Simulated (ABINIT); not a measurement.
## SnS2 (Berndtite-2T): bands and cutoff in G0W0 with ABINIT

What does each rung of G0W0 on SnS2 (Berndtite-2T) cost, and what does it buy?

Main program and level: ABINIT 10.8.3; LDA and many-body steps on it, plane waves.

The database entry behind the starting cell differs from later determinations by our own check (c about 0.5 % short), so it need not match the best structure at ambient conditions.

### Step 1. Set-up

The structure is trigonal, space group P-3m1 (No. 164). The conventional cell has a = 3.639 Å, b = 3.639 Å, c = 5.868 Å, α = 90.00°, β = 90.00°, γ = 120.00°. Sn has 6 S at 2.56 Å nearest. Nearest to S lie 3 Sn at 2.56 Å. Farther neighbours and most contacts between anions are not listed.

The cell and positions come from the Crystallography Open Database and are kept as given unless a step says otherwise.

### Step 2. Empty states on the mesh, 3×3×2 mesh, 819 bands

This step: ABINIT 10.8.3; DFT, LDA, plane waves, norm-conserving pseudopotentials.

The sums over transitions need many empty states on a uniform mesh; this step solves for them.

run.abi reads:

```
acell 3*1.0 Angstrom
rprim 
  3.639000000016 -0.000000000004 0.000000000000
  -1.819500000005 3.151466444388 0.000000000000
  0.000000000000 0.000000000000 5.868000000000
ntypat 2
znucl 50 16
natom 3
typat 1 2 2
xred 
  0.000000000000 0.000000000000 0.000000000000
  0.333333333333 0.666666666667 0.250000000000
  0.666666666667 0.333333333333 0.750000000000
pp_dirpath "pseudos"
pseudos "Sn.upf, S.upf"
ecut 38
ngkpt 3 3 2
nshiftk 1
shiftk 0 0 0
kptopt 1
chksymbreak 0
irdden 1
istwfk *1
nband 819
prtvol 0
optdriver 6
gwr_task "HDIAGO"
paral_kgb 0
occopt 1
indata_prefix "in"
outdata_prefix "out"
tmpdata_prefix "tmp"
```

Command:

```console
$ OMP_NUM_THREADS=1 mpirun -n 8 abinit run.abi > log
```

Output:

```text
.Version 10.8.3 of ABINIT. v10.8.2 released Aug 2026.

 Symmetries : space group P-3 m 1 (#164); Bravais hP (primitive hexag.)
[... echo of the input left out ...]
== DATASET  1 ==================================================================
-   mpi_nproc: 8, omp_nthreads: 1 (-1 if OMP is not activated)

--- !DatasetInfo
iteration_state: {dtset: 1, }
dimensions: {natom: 3, nkpt: 6, mband: 819, nsppol: 1, nspinor: 1, nspden: 1, mpw: 5155, }
cutoff_energies: {ecut:  38.0, pawecutdg:  -1.0, }
[...]
Direct band gap semiconductor
 Fundamental gap:     1.718 (eV)
   VBM:     4.679 (eV) at k: [ 0.0000E+00,  0.0000E+00,  0.0000E+00]
   CBM:     6.397 (eV) at k: [ 0.0000E+00,  0.0000E+00,  0.0000E+00]
 Direct gap:         1.718 (eV) at k: [ 0.0000E+00,  0.0000E+00,  0.0000E+00]

== END DATASET(S) ==============================================================
================================================================================

 -outvars: echo values of variables after computation  --------
           etotal      0.0000000000E+00
            nband         819
             nkpt           6
          spgroup         164
 [... the other variables as echoed above ...]

 Calculation completed.
```

The job ended after 88 s (8 MPI ranks of Arm Neoverse V2, shared host; peak memory 11 GiB; 12 min of CPU time).

Numbers from this step:

```yaml
gap: 1.718 eV
k_of_the_valence_top: 0, 0, 0
k_of_the_conduction_bottom: 0, 0, 0
least_direct_gap: 1.718 eV
k_points_computed: 6
lowest_point_of_the_top_converged_band_above_the_valence_top: 287.0185 eV
```

On this mesh the gap is 1.718 eV.

The density comes from a self-consistent run that is not shown.

### Step 3. Screening, 3×3×2 mesh, 174 bands, screening to 127.6 eV

The RPA dielectric matrix is built and inverted for each q.

This step: RPA screening on LDA, plane waves, norm-conserving pseudopotentials.

Edit run.abi of step 2 so:

```diff
@@ -21,10 +21,11 @@
 chksymbreak 0
-irdden 1
 istwfk *1
-nband 819
-prtvol 0
-optdriver 6
-gwr_task "HDIAGO"
-paral_kgb 0
 occopt 1
+irdwfk 1
+optdriver 3
+nband 174
+ecuteps 4.69
+inclvkb 2
+awtr 1
+symchi 1
 indata_prefix "in"
```

Output:

```text
.Version 10.8.3 of ABINIT. v10.8.2 released Aug 2026.

 Symmetries : space group P-3 m 1 (#164); Bravais hP (primitive hexag.)
[... echo of the input left out ...]
== DATASET  1 ==================================================================
-   mpi_nproc: 8, omp_nthreads: 1 (-1 if OMP is not activated)

--- !DatasetInfo
iteration_state: {dtset: 1, }
dimensions: {natom: 3, nkpt: 6, mband: 174, nsppol: 1, nspinor: 1, nspden: 1, mpw: 5155, }
cutoff_energies: {ecut:  38.0, pawecutdg:  -1.0, }
electrons: {nelect:   3.40000000E+01, charge:   0.00000000E+00, occopt:   1.00000000E+00, tsmear:   1.00000000E-02, }

 SCREENING: Calculation of the susceptibility and dielectric matrices

 Based on a program developped by R.W. Godby, V. Olevano, G. Onida, and L. Reining.
 Incorporated in ABINIT by V. Olevano, G.-M. Rignanese, and M. Torrent.
.Using double precision arithmetic ; gwpc =  8

[... cell and pseudopotentials left out ...]
--------------------------------------------------------------------------------

 ==== K-mesh for the wavefunctions ====
 Number of points in the irreducible wedge :     6
[... list of points left out ...]
 Together with 12 symmetry operations and time-reversal symmetry
 yields    18 points in the full Brillouin Zone.

 ==== Q-mesh for the screening function ====
 Number of points in the irreducible wedge :     6
[... list of points left out ...]
 Together with 12 symmetry operations and time-reversal symmetry
 yields    18 points in the full Brillouin Zone.

 setmesh: FFT mesh size selected  =    24x   24x   45
          total number of points  =        25920

 vcoul_init : cutoff-mode = AUXILIARY_FUNCTION
 q-points for optical limit:   1
     1)      0.000010    0.000020    0.000030

- screening: taking advantage of time-reversal symmetry
- Maximum band index for partially occupied states nbvw = 17
- Remaining bands to be divided among processors   nbcw = 157
- Number of bands treated by each node ~19

 Number of electrons calculated from density =   34.0000; Expected =   34.0000
 average of density, n =  0.074868
 r_s =    1.4719
 omega_plasma =   26.3939 [eV]

 calculating chi0 at frequencies [eV] :
  1    0.000000E+00    0.000000E+00
  2    0.000000E+00    2.639395E+01

--------------------------------------------------------------------------------
  q-point number  1        q = ( 0.000000, 0.000000, 0.000000) [r.l.u.]
--------------------------------------------------------------------------------
[... chi0 elements left out ...]
 For q-point:  0.000010 0.000020 0.000030
  dielectric constant =  12.7795
  dielectric constant without local fields =  14.7450

  Average fulfillment of the sum rule on Im[epsilon] for q-point    1 :     72.78  [%]
[... wings left out ...]
  q-point number  2        q = ( 0.333333, 0.000000, 0.000000) [r.l.u.]
--------------------------------------------------------------------------------
[... chi0 elements left out ...]
  Average fulfillment of the sum rule on Im[epsilon] for q-point    2 :     76.55  [%]

 [... 4 further q-points ...]
```

Run time: 15 s. Hardware: 8 MPI ranks; peak memory 1.5 GiB.

This step gave:

```yaml
eps_infinity_with_local_fields_on_this_mesh_along_the_program_s_q_direction: 12.78
the_same_without_local_fields: 14.74
plasma_frequency: 26.39 eV
plane_waves_in_the_screening_matrix: 233
```

Local fields lower ε∞ by 13 %. On a Γ-centred mesh this coarse the value itself is usually too large, while a short band sum pulls it down.

### Step 4. 174 bands, 127.6 eV

The self-energy is evaluated for the states that the input lists, and the levels follow from it, in one-shot runs by the linearised quasiparticle equation.

This step: G0W0 on LDA, plane waves, norm-conserving pseudopotentials.

Edit run.abi of step 3 so:

```diff
@@ -24,8 +24,17 @@
 irdwfk 1
-optdriver 3
+optdriver 4
 nband 174
+gwcalctyp 0
+ecutsigx 38
+symsigma 1
+nkptgw 2
+kptgw 
+  0.0000000000 0.0000000000 0.0000000000
+  0.0000000000 0.0000000000 0.5000000000
+bdgw 
+  15 19
+  16 19
 ecuteps 4.69
-inclvkb 2
-awtr 1
-symchi 1
+irdscr 1
+ppmodel 1
 indata_prefix "in"
```

Output:

```text
.Version 10.8.3 of ABINIT. v10.8.2 released Aug 2026.

 Symmetries : space group P-3 m 1 (#164); Bravais hP (primitive hexag.)
[... echo of the input left out ...]
== DATASET  1 ==================================================================
-   mpi_nproc: 8, omp_nthreads: 1 (-1 if OMP is not activated)

--- !DatasetInfo
iteration_state: {dtset: 1, }
dimensions: {natom: 3, nkpt: 6, mband: 174, nsppol: 1, nspinor: 1, nspden: 1, mpw: 5155, }
cutoff_energies: {ecut:  38.0, pawecutdg:  -1.0, }
electrons: {nelect:   3.40000000E+01, charge:   0.00000000E+00, occopt:   1.00000000E+00, tsmear:   1.00000000E-02, }

 SIGMA: Calculation of the GW corrections

 Based on a program developped by R.W. Godby, V. Olevano, G. Onida, and L. Reining.
 Incorporated in ABINIT by V. Olevano, G.-M. Rignanese, and M. Torrent.
.Using double precision arithmetic ; gwpc =  8

[... cell and pseudopotentials left out ...]
--------------------------------------------------------------------------------

 ==== K-mesh for the wavefunctions ====
 Number of points in the irreducible wedge :     6
[... list of points left out ...]
 Together with 12 symmetry operations and time-reversal symmetry
 yields    18 points in the full Brillouin Zone.

 ==== Q-mesh for screening function ====
 Number of points in the irreducible wedge :     6
[... list of points left out ...]
 Together with 12 symmetry operations and time-reversal symmetry
 yields    18 points in the full Brillouin Zone.

 vcoul_init : cutoff-mode = AUXILIARY_FUNCTION
 q-points for optical limit:   1
     1)      0.000010    0.000020    0.000030
 setmesh: FFT mesh size selected  =    36x   36x   64
          total number of points  =        82944

 Number of electrons calculated from density =   34.0000; Expected =   34.0000
 average of density, n =  0.074868
 r_s =    1.4719
 omega_plasma =   26.3939 [eV]

 === KS Band Gaps ===
  >>>> For spin  1
   Minimum direct gap =   1.7180 [eV], located at k-point      :   0.0000  0.0000  0.0000
   Fundamental gap    =   1.7180 [eV], Top of valence bands at :   0.0000  0.0000  0.0000
                                       Bottom of conduction at :   0.0000  0.0000  0.0000
 SIGMA fundamental parameters:
 PLASMON POLE MODEL  1
 number of plane-waves for SigmaX                 5155
 number of plane-waves for SigmaC and W            233
 number of plane-waves for wavefunctions          5155
 number of bands                                   174
 number of independent spin polarizations            1
 number of spinorial components                      1
 number of k-points in IBZ                           6
 number of q-points in IBZ                           6
 number of symmetry operations                      12
 number of k-points in BZ                           18
 number of q-points in BZ                           18
 number of frequencies for dSigma/dE                 9
 frequency step for dSigma/dE [eV]                0.25
 number of omega for Sigma on real axis              0
 max omega for Sigma on real axis  [eV]           0.00
 zcut for avoiding poles [eV]                     0.10

 EPSILON^-1 parameters (SCR file):
 dimension of the eps^-1 matrix on file            233
 dimension of the eps^-1 matrix used               233
 number of plane-waves for wavefunctions          5155
 number of bands                                   174
 number of q-points in IBZ                           6
 number of frequencies                               2
 number of real frequencies                          1
 number of imag frequencies                          1

 matrix elements of self-energy operator (all in [eV])

 Perturbative Calculation

--- !SelfEnergy_ee
iteration_state: {dtset: 1, }
kpoint     : [   0.000,    0.000,    0.000, ]
spin       : 1
KS_gap     :    1.718
QP_gap     :    2.847
Delta_QP_KS:    1.129
data: !SigmaeeData |
     Band     E0 <VxcDFT>   SigX SigC(E0)      Z dSigC/dE  Sig(E)    E-E0       E
       15   4.298 -13.575 -16.272   2.027   0.768  -0.301 -14.090  -0.515   3.783
       16   4.298 -13.575 -16.272   2.027   0.768  -0.301 -14.090  -0.515   3.783
       17   4.679 -13.408 -16.030   1.919   0.770  -0.298 -13.950  -0.542   4.137
       18   6.397 -13.337  -8.914  -3.684   0.795  -0.258 -12.750   0.587   6.984
       19   8.122 -11.336  -6.319  -4.303   0.806  -0.241 -10.761   0.575   8.697

--- !SelfEnergy_ee
iteration_state: {dtset: 1, }
kpoint     : [   0.000,    0.000,    0.500, ]
spin       : 1
KS_gap     :    3.188
QP_gap     :    4.298
Delta_QP_KS:    1.111
data: !SigmaeeData |
     Band     E0 <VxcDFT>   SigX SigC(E0)      Z dSigC/dE  Sig(E)    E-E0       E
       16   4.442 -13.691 -16.347   1.988   0.769  -0.300 -14.204  -0.513   3.928
       17   4.442 -13.691 -16.347   1.988   0.769  -0.300 -14.204  -0.513   3.928
       18   7.629 -14.064  -9.461  -3.844   0.787  -0.271 -13.467   0.597   8.227
       19   8.197 -11.561  -6.500  -4.324   0.805  -0.242 -10.968   0.594   8.791

== END DATASET(S) ==============================================================
================================================================================

 -outvars: echo values of variables after computation  --------
           etotal      0.0000000000E+00
            nband         174
             nkpt           6
          spgroup         164
 [... the other variables as echoed above ...]

 Calculation completed.
```

Elapsed: 5.2 s, on 8 MPI ranks; peak memory 1.1 GiB.

This step gave:

* G0W0 gap on the points computed: 2.847 eV
* starting gap on the mesh: 1.718 eV
* k of the valence top: 0, 0, 0
* k of the conduction bottom: 0, 0, 0
* Z at the valence top: 0.77
* Z at the conduction bottom: 0.795
* least direct G0W0 gap on the computed points: 2.847 eV

The gap on the mesh goes from 1.72 eV to 2.85 eV, a correction of +1.13 eV.

### Step 5. Screening, 3×3×2 mesh, 256 bands, screening to 169 eV

This step: RPA screening on LDA, plane waves, norm-conserving pseudopotentials.

Edit run.abi of step 4 so:

```diff
@@ -24,17 +24,8 @@
 irdwfk 1
-optdriver 4
-nband 174
-gwcalctyp 0
-ecutsigx 38
-symsigma 1
-nkptgw 2
-kptgw 
-  0.0000000000 0.0000000000 0.0000000000
-  0.0000000000 0.0000000000 0.5000000000
-bdgw 
-  15 19
-  16 19
-ecuteps 4.69
-irdscr 1
-ppmodel 1
+optdriver 3
+nband 256
+ecuteps 6.21
+inclvkb 2
+awtr 1
+symchi 1
 indata_prefix "in"
```

Output:

```text
.Version 10.8.3 of ABINIT. v10.8.2 released Aug 2026.

 Symmetries : space group P-3 m 1 (#164); Bravais hP (primitive hexag.)
[... echo of the input left out ...]
== DATASET  1 ==================================================================
-   mpi_nproc: 8, omp_nthreads: 1 (-1 if OMP is not activated)

--- !DatasetInfo
iteration_state: {dtset: 1, }
dimensions: {natom: 3, nkpt: 6, mband: 256, nsppol: 1, nspinor: 1, nspden: 1, mpw: 5155, }
cutoff_energies: {ecut:  38.0, pawecutdg:  -1.0, }
electrons: {nelect:   3.40000000E+01, charge:   0.00000000E+00, occopt:   1.00000000E+00, tsmear:   1.00000000E-02, }

 SCREENING: Calculation of the susceptibility and dielectric matrices

 Based on a program developped by R.W. Godby, V. Olevano, G. Onida, and L. Reining.
 Incorporated in ABINIT by V. Olevano, G.-M. Rignanese, and M. Torrent.
.Using double precision arithmetic ; gwpc =  8

[... cell and pseudopotentials left out ...]
--------------------------------------------------------------------------------

 ==== K-mesh for the wavefunctions ====
 Number of points in the irreducible wedge :     6
[... list of points left out ...]
 Together with 12 symmetry operations and time-reversal symmetry
 yields    18 points in the full Brillouin Zone.

 ==== Q-mesh for the screening function ====
 Number of points in the irreducible wedge :     6
[... list of points left out ...]
 Together with 12 symmetry operations and time-reversal symmetry
 yields    18 points in the full Brillouin Zone.

 setmesh: FFT mesh size selected  =    24x   24x   45
          total number of points  =        25920

 vcoul_init : cutoff-mode = AUXILIARY_FUNCTION
 q-points for optical limit:   1
     1)      0.000010    0.000020    0.000030

- screening: taking advantage of time-reversal symmetry
- Maximum band index for partially occupied states nbvw = 17
- Remaining bands to be divided among processors   nbcw = 239
- Number of bands treated by each node ~29

 Number of electrons calculated from density =   34.0000; Expected =   34.0000
 average of density, n =  0.074868
 r_s =    1.4719
 omega_plasma =   26.3939 [eV]

 calculating chi0 at frequencies [eV] :
  1    0.000000E+00    0.000000E+00
  2    0.000000E+00    2.639395E+01

--------------------------------------------------------------------------------
  q-point number  1        q = ( 0.000000, 0.000000, 0.000000) [r.l.u.]
--------------------------------------------------------------------------------
[... chi0 elements left out ...]
 For q-point:  0.000010 0.000020 0.000030
  dielectric constant =  12.7759
  dielectric constant without local fields =  14.7475

  Average fulfillment of the sum rule on Im[epsilon] for q-point    1 :     81.68  [%]
[... wings left out ...]
  q-point number  2        q = ( 0.333333, 0.000000, 0.000000) [r.l.u.]
--------------------------------------------------------------------------------
[... chi0 elements left out ...]
  Average fulfillment of the sum rule on Im[epsilon] for q-point    2 :     84.56  [%]

 [... 4 further q-points ...]
```

Elapsed: 25 s, on 8 MPI ranks; peak memory 1.8 GiB; 3.3 min of CPU time.

Numbers from this step:

```
ε∞ with local fields, on this mesh, along the program's q direction : 12.78
the same without local fields                                       : 14.75
plasma frequency                                                    : 26.39 eV
plane waves in the screening matrix                                 : 313
```

(Part 1 of 2 ends here.)

[Paths, hosts, dates, memory and timing lines, banners, echoed tables and standing remarks are left out of the program output.]

[Logs are printed without paths, hosts, clocks, repeated set-up lines and the standing remarks that a program may print on its own settings, such as how far it seeks lower states.]

[Runs of the session that timed out or met a known fault of the program may be left out.]

[Hosts, paths, dates, database ids (printed as entryN), source tags and the programs' standing remarks are cut or masked in the printed files.]

[G0W0 gaps are taken among the corrected bands and points alone; a level outside them can change the order at an edge.]

[Where the unnamed code stands beside ABINIT at settings called matched, ABINIT's density can come from a denser mesh and the files from another edition; pairs whose starting gaps differed by over 0.03 eV were left out, so agreement reads better than it is.]
